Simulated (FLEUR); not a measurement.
# EuSe: parallel and opposed starts

Does EuSe prefer parallel or opposed moments?

Calculated with FLEUR MaX-R8.1; PBE with U = 6 eV on Eu f; all-electron FLAPW, Dirac cores, scalar-relativistic bands.

## (1) The structure

The structure is cubic, space group Fm-3m (No. 225). The conventional cell has a = 6.191 Å, b = 6.191 Å, c = 6.191 Å, α = 90.00°, β = 90.00°, γ = 90.00°. Nearest to Eu lie 6 Se at 3.10 Å. Se has 6 Eu at 3.10 Å nearest. Farther neighbours and most contacts between anions are not listed.

As a file:

```cif
data_structure
_symmetry_space_group_name_H-M 'Fm-3m'
_symmetry_Int_Tables_number 225
_cell_length_a 6.1910
_cell_length_b 6.1910
_cell_length_c 6.1910
_cell_angle_alpha 90.000
_cell_angle_beta 90.000
_cell_angle_gamma 90.000
_cell_volume 237.29
loop_
_atom_site_label
_atom_site_type_symbol
_atom_site_symmetry_multiplicity
_atom_site_Wyckoff_symbol
_atom_site_fract_x
_atom_site_fract_y
_atom_site_fract_z
_atom_site_occupancy
Eu1 Eu 4 a 0.00000 0.00000 0.00000 1
Se1 Se 4 b 0.50000 0.00000 0.00000 1
```

## (2) Order 1, typed as ferro +

The parallel start is the test of whether parallel moments hold. A Hubbard U acts on the open shell, since semilocal functionals spread its electrons too much.

The file n_mmp_mat seeds the f occupations with whole cubic orbitals by Hund's first rule, so that the U acts from the first pass. inpgen writes inp.xml from crystal.txt; cutoffs, mixing, functional, smearing and local orbitals are then set in the file. The k list default-1 (kpts.xml, not shown) is a Γ-centred 6×6×6 mesh; where the ranks do not divide the number of points, some are split in two of half the weight.

File inp.xml:

```
<?xml version="1.0" encoding="UTF-8" standalone="no"?>
<fleurInput fleurInputVersion="0.39">
   <comment>
      EuSe
   </comment>
   <calculationSetup>
      <cutoffs Kmax="3.6" Gmax="10.8" GmaxXC="10.8" numbands="0"/>
      <scfLoop itmax="120" minDistance="0.0001" maxIterBroyd="15" imix="Anderson" alpha="0.05" precondParam="0.0" spinf="2.0" sdNocoIR="T"/>
      <coreElectrons ctail="T" frcor="F" kcrel="0" coretail_lmax="0"/>
      <xcFunctional name="pbe" relativisticCorrections="F"/>
      <magnetism jspins="2"/>
      <soc l_soc="F" theta="0.0" phi="0.0" spav="F"/>
      <expertModes spex="0" secvar="F"/>
      <geometryOptimization l_f="F" forcealpha="1.0" forcemix="BFGS" epsdisp="0.00001" epsforce="0.00001"/>
      <ldaU l_linMix="F" mixParam="0.05" spinf="1.0"/>
   </calculationSetup>
   <cell>
      <bzIntegration valenceElectrons="33.0" mode="hist" fermiSmearingEnergy="0.00183747">
         <kPointListSelection listName="default-1"/>
         <xi:include xmlns:xi="http://www.w3.org/2001/XInclude" href="kpts.xml"> </xi:include>
      </bzIntegration>
      <xi:include xmlns:xi="http://www.w3.org/2001/XInclude" href="sym.xml"> </xi:include>
      <bulkLattice scale="1.0">
         <bravaisMatrix>
            <row-1>    0.0000000000000000     5.8496472186992996     5.8496472186992996</row-1>
            <row-2>    5.8496472186992996     0.0000000000000000     5.8496472186992996</row-2>
            <row-3>    5.8496472186992996     5.8496472186992996     0.0000000000000000</row-3>
         </bravaisMatrix>
      </bulkLattice>
   </cell>
   <atomSpecies>
      <species name="Europium (7.000" element="Eu" atomicNumber="63">
         <mtSphere radius="2.8" gridPoints="925" logIncrement="0.014"/>
         <atomicCutoffs lmax="10" lnonsphr="8"/>
         <electronConfig flipSpins="F">
            <coreConfig>(1s1/2) (2s1/2) (2p1/2) (2p3/2) (3s1/2) (3p1/2) (3p3/2) (4s1/2) (3d3/2) (3d5/2) (4p1/2) (4p3/2) (4d3/2) (4d5/2)</coreConfig>
            <valenceConfig>(5s1/2) (5p1/2) (5p3/2) (6s1/2) (4f5/2) (4f7/2)</valenceConfig>
            <stateOccupation state="(4f5/2)" spinUp="3.0" spinDown="0.0"/>
            <stateOccupation state="(4f7/2)" spinUp="4.0" spinDown="0.0"/>
         </electronConfig>
         <energyParameters s="6" p="6" d="5" f="4"/>
         <ldaU l="3" U="6.0" J="0.0" l_amf="F"/>
         <lo type="SCLO" l="0" n="5" eDeriv="0"/>
         <lo type="SCLO" l="1" n="5" eDeriv="0"/>
      </species>
      <species name="Selenium (Se)" element="Se" atomicNumber="34">
         <mtSphere radius="2.8" gridPoints="925" logIncrement="0.014"/>
         <atomicCutoffs lmax="10" lnonsphr="8"/>
         <electronConfig flipSpins="F">
            <coreConfig>(1s1/2) (2s1/2) (2p1/2) (2p3/2) (3s1/2) (3p1/2) (3p3/2)</coreConfig>
            <valenceConfig>(4s1/2) (3d3/2) (3d5/2) (4p1/2) (4p3/2)</valenceConfig>
            <stateOccupation state="(4p1/2)" spinUp="0.666667" spinDown="0.666667"/>
            <stateOccupation state="(4p3/2)" spinUp="1.333333" spinDown="1.333333"/>
         </electronConfig>
         <energyParameters s="4" p="4" d="3" f="4"/>
      </species>
   </atomSpecies>
   <atomGroups>
      <atomGroup species="Europium (7.000">
         <relPos label="                   1">.0000000000 .0000000000 .0000000000</relPos>
         <force calculate="T" relaxXYZ="TTT"/>
      </atomGroup>
      <atomGroup species="Selenium (Se)">
         <relPos label="                   2">1.000/2.000 1.000/2.000 1.000/2.000</relPos>
         <force calculate="T" relaxXYZ="TTT"/>
      </atomGroup>
   </atomGroups>
   <output dos="F" band="F" slice="F">
      <bandDOS minEnergy="-.5*Htr" maxEnergy="0.5*Htr" sigma="0.015" storeEVData="T"/>
      <plotting iplot="0" polar="F">
         <plot TwoD="T" vec1="  1.0  0.0  0.0" vec2="  0.0  1.0  0.0" vec3="  0.0  0.0  1.0" zero="  0.0  0.0  0.0" file="plot"/>
      </plotting>
      <moessbauerParams electricFieldGradient="F" isomerShift="F" coreHyperfine="F" valenceHyperfine="F"/>
   </output>
</fleurInput>
```

File crystal.txt:

```
EuSe
&input film=F cartesian=F /
0.00000000000  3.09550000000  3.09550000000
3.09550000000  0.00000000000  3.09550000000
3.09550000000  3.09550000000  0.00000000000
1.8897261246
1.0 1.0 1.0

2
63 0.00000000000  0.00000000000  0.00000000000 : 7.000
34 0.50000000000  0.50000000000  0.50000000000

&kpt div1=6 div2=6 div3=6 gamma=T /
```

Launch:

```bash
$ OMP_NUM_THREADS=1 inpgen -f crystal.txt > inpgen.log  # inp.xml is then edited as shown
$ OMP_NUM_THREADS=1 mpirun -n 4 fleur_MPI > fleur.log
```

The log of the run:

```text
Welcome to FLEUR        (www.flapw.de)
      MaX-Release 8.1          (www.max-centre.eu)

 ========== k-point set info ==========
 Selected k-point list: default-1
 k-point list type: mesh
 6 x 6 x 6
 Number of k points: 16

 ------------Calculation Setup---------------------------
 Number of MPI-tasks      :            4
 Number of PE/node        :            4
 Number of OMP-threads    :            1
 k-points in parallel     :            4
 pe's per k-point         :            1
 No of k-point loops      :            4
 Eigenvalue solver        :       lapack
 Number of basis functions:          344
 Approximate size of matrices (H+S) per k-point:         0.002 GB
 --------------------------------------------------------
 Iteration:     1   Distance:       5.02314462 me/bohr^3
 Iteration:     2   Distance:       4.60719563 me/bohr^3
 Iteration:     3   Distance:       2.27424795 me/bohr^3
 Iteration:     4   Distance:       1.06491473 me/bohr^3
 Iteration:     5   Distance:       0.95018841 me/bohr^3
 Iteration:     6   Distance:       0.40409879 me/bohr^3
 Iteration:     7   Distance:       0.23710395 me/bohr^3
 Iteration:     8   Distance:       0.05378306 me/bohr^3
 Iteration:     9   Distance:       0.01748255 me/bohr^3
 Iteration:    10   Distance:       0.01701396 me/bohr^3
 Iteration:    11   Distance:       0.00331092 me/bohr^3
 Iteration:    12   Distance:       0.00155731 me/bohr^3
 Iteration:    13   Distance:       0.00066596 me/bohr^3
 Iteration:    14   Distance:       0.00012649 me/bohr^3
 Iteration:    15   Distance:       0.00010045 me/bohr^3
 Iteration:    16   Distance:       0.00009148 me/bohr^3

 ********************************************************************
 Run finished successfully
 Stop message:
   all done
 ********************************************************************

--- out.xml (last complete iteration) ---
<iteration numberForCurrentRun="   16" overallNumber="   16">
         [... left out ...]
         <bandgap value="1.5866880523" units="eV"/>
         <sumValenceSingleParticleEnergies value="-18.0934729116" units="Htr"/>
         <FermiEnergy value="0.2178410627" units="Htr"/>
         <valenceDensity>
            <mtCharges spin="1">
               <mtCharge atomType="1" total="11.0529695" s="1.0393546" p="2.9335554" d="0.1672259" f="6.9106056"/>
               <mtCharge atomType="2" total="7.7847310" s="0.8920029" p="1.8798036" d="5.0049729" f="0.0054021"/>
            </mtCharges>
            <mtCharges spin="2">
               <mtCharge atomType="1" total="4.0908188" s="1.0320872" p="2.9062509" d="0.1337262" f="0.0164501"/>
               <mtCharge atomType="2" total="7.8453096" s="0.8955837" p="1.9418116" d="5.0033955" f="0.0031446"/>
            </mtCharges>
            <spinDependentCharge spin="1" total="20.0000000" interstitial="1.1622994" mtSpheres="18.8377006"/>
            <spinDependentCharge spin="2" total="13.0000000" interstitial="1.0638716" mtSpheres="11.9361284"/>
            <totalCharge value="33.0000000000"/>
         </valenceDensity>
         [... left out ...]
         <allElectronCharges>
            <spinDependentCharge spin="1" total="52.0000000" interstitial="1.1623105" mtSpheres="50.8376894"/>
            <spinDependentCharge spin="2" total="45.0000000" interstitial="1.0638848" mtSpheres="43.9361152"/>
            <totalCharge value="96.9999999849"/>
         </allElectronCharges>
         <magneticMomentsInMTSpheres units="muBohr">
            <globalMagMoment atomType="1" vec="0.00000   0.00000   6.96215"/>
            <localMagMoment atomType="1" vec="0.00000   0.00000   6.96215"/>
            <globalMagMoment atomType="2" vec="0.00000   0.00000  -0.06058"/>
            <localMagMoment atomType="2" vec="0.00000   0.00000  -0.06058"/>
         </magneticMomentsInMTSpheres>
         <moessbauerParams unitsHFF="kG" unitsIS="e/bohr^3" unitsEFG="Htr/bohr^2">
         </moessbauerParams>
         <totalEnergy value="   -13282.8535818324" units="Htr">
            <sumOfEigenvalues value="    -8080.3000586565">
               <coreElectrons value="-8062.2065857449"/>
               <valenceElectrons value="-18.0934729116"/>
            </sumOfEigenvalues>
            <densityCoulombPotentialIntegral value="-21936.1203401398"/>
            <densityEffectivePotentialIntegral value="-22369.3853440007"/>
            <chargeDenXCDenIntegral value="-331.8765639389"/>
            <FockExchangeEnergyValence value="0.0000000000"/>
            <FockExchangeEnergyCore value="0.0000000000"/>
            <atomTypeDependentContributions atomType="1">
               <electronNucleiInteractionDifferentMTs value="13304.4475340668"/>
               <MadelungTerm value="-26.8045084036"/>
            </atomTypeDependentContributions>
            <atomTypeDependentContributions atomType="2">
               <electronNucleiInteractionDifferentMTs value="2934.3479264234"/>
               <MadelungTerm value="-7.1543227332"/>
            </atomTypeDependentContributions>
            <dftUCorrection value="-0.7521584593"/>
            <tkbTimesEntropy value="0.0000000000"/>
            <freeEnergy value="-13282.8535818324"/>
            <extrapolationTo0K value="-13282.8535818324"/>
         </totalEnergy>
         <ldaUDensityMatrix>
            <densityMatrixFor spin="1" atomType="1" uIndex="1" l="3" U="6.00000000" J="0.00000000">
               (+0.98785,+0.00000) (+0.00000,+0.00000) (+0.00000,+0.00000) (+0.00000,+0.00000) (+0.00081,+0.00000) (+0.00000,+0.00000) (+0.00000,+0.00000)
               (+0.00000,+0.00000) (+0.98578,+0.00000) (+0.00000,+0.00000) (+0.00000,+0.00000) (+0.00000,+0.00000) (+0.00102,+0.00000) (+0.00000,+0.00000)
               (+0.00000,+0.00000) (+0.00000,+0.00000) (+0.98743,+0.00000) (+0.00000,+0.00000) (+0.00000,+0.00000) (+0.00000,+0.00000) (+0.00081,+0.00000)
               (+0.00000,+0.00000) (+0.00000,+0.00000) (+0.00000,+0.00000) (+0.98848,+0.00000) (+0.00000,+0.00000) (+0.00000,+0.00000) (+0.00000,+0.00000)
               (+0.00081,+0.00000) (+0.00000,+0.00000) (+0.00000,+0.00000) (+0.00000,+0.00000) (+0.98743,+0.00000) (+0.00000,+0.00000) (+0.00000,+0.00000)
               (+0.00000,+0.00000) (+0.00102,+0.00000) (+0.00000,+0.00000) (+0.00000,+0.00000) (+0.00000,+0.00000) (+0.98578,+0.00000) (+0.00000,+0.00000)
               (+0.00000,+0.00000) (+0.00000,+0.00000) (+0.00081,+0.00000) (+0.00000,+0.00000) (+0.00000,+0.00000) (+0.00000,+0.00000) (+0.98785,+0.00000)
            </densityMatrixFor>
            <densityMatrixFor spin="2" atomType="1" uIndex="1" l="3" U="6.00000000" J="0.00000000">
               (+0.00312,+0.00000) (+0.00000,+0.00000) (+0.00000,+0.00000) (+0.00000,+0.00000) (+0.00151,+0.00000) (+0.00000,+0.00000) (+0.00000,+0.00000)
               (+0.00000,+0.00000) (+0.00061,+0.00000) (+0.00000,+0.00000) (+0.00000,+0.00000) (+0.00000,+0.00000) (+0.00057,+0.00000) (+0.00000,+0.00000)
               (+0.00000,+0.00000) (+0.00000,+0.00000) (+0.00235,+0.00000) (+0.00000,+0.00000) (+0.00000,+0.00000) (+0.00000,+0.00000) (+0.00151,+0.00000)
               (+0.00000,+0.00000) (+0.00000,+0.00000) (+0.00000,+0.00000) (+0.00429,+0.00000) (+0.00000,+0.00000) (+0.00000,+0.00000) (+0.00000,+0.00000)
               (+0.00151,+0.00000) (+0.00000,+0.00000) (+0.00000,+0.00000) (+0.00000,+0.00000) (+0.00235,+0.00000) (+0.00000,+0.00000) (+0.00000,+0.00000)
               (+0.00000,+0.00000) (+0.00057,+0.00000) (+0.00000,+0.00000) (+0.00000,+0.00000) (+0.00000,+0.00000) (+0.00061,+0.00000) (+0.00000,+0.00000)
               (+0.00000,+0.00000) (+0.00000,+0.00000) (+0.00151,+0.00000) (+0.00000,+0.00000) (+0.00000,+0.00000) (+0.00000,+0.00000) (+0.00312,+0.00000)
            </densityMatrixFor>
         </ldaUDensityMatrix>
         <ldaUDensityMatrixConvergence>
            <distance spin="1" distance="0.000001"/>
            <distance spin="2" distance="0.000000"/>
         </ldaUDensityMatrixConvergence>
         <densityConvergence units="me/bohr^3">
            <chargeDensity spin="1" distance="0.0000473118"/>
            <chargeDensity spin="2" distance="0.0000453568"/>
            <overallChargeDensity distance="0.0000914829"/>
            <spinDensity distance="0.0000149057"/>
         </densityConvergence>
      </iteration>
```

Wall time 10 s (4 MPI ranks of Intel Xeon 6975P-C (Granite Rapids), shared host); peak memory 0.25 GiB; 40 s of CPU time.

Numbers from this step:

* free energy: -361444.8593 eV
* program's band gap on this mesh (in a metal only a level spacing): 1.587 eV
* magnetization: 7 μB
* final state: ferromagnetic, with opposed induced moments
* largest moment: 6.962 μB

After 16 cycles the largest moment stands at 6.96 μB.

(Continued in part 2 of 3.)

[Logs and program files are shortened in this print: banners, set-up blocks, solver, clock and traceback lines can be left out without a mark of their own.]

[Logs are printed without paths, hosts, clocks, repeated set-up lines and the standing remarks that a program may print on its own settings, such as how far it seeks lower states.]

[Hosts, paths, dates, database ids (printed as entryN), source tags and the programs' standing remarks are cut or masked in the printed files.]

[Where a cell is said to come from a database of computed structures, the database is the Materials Project.]
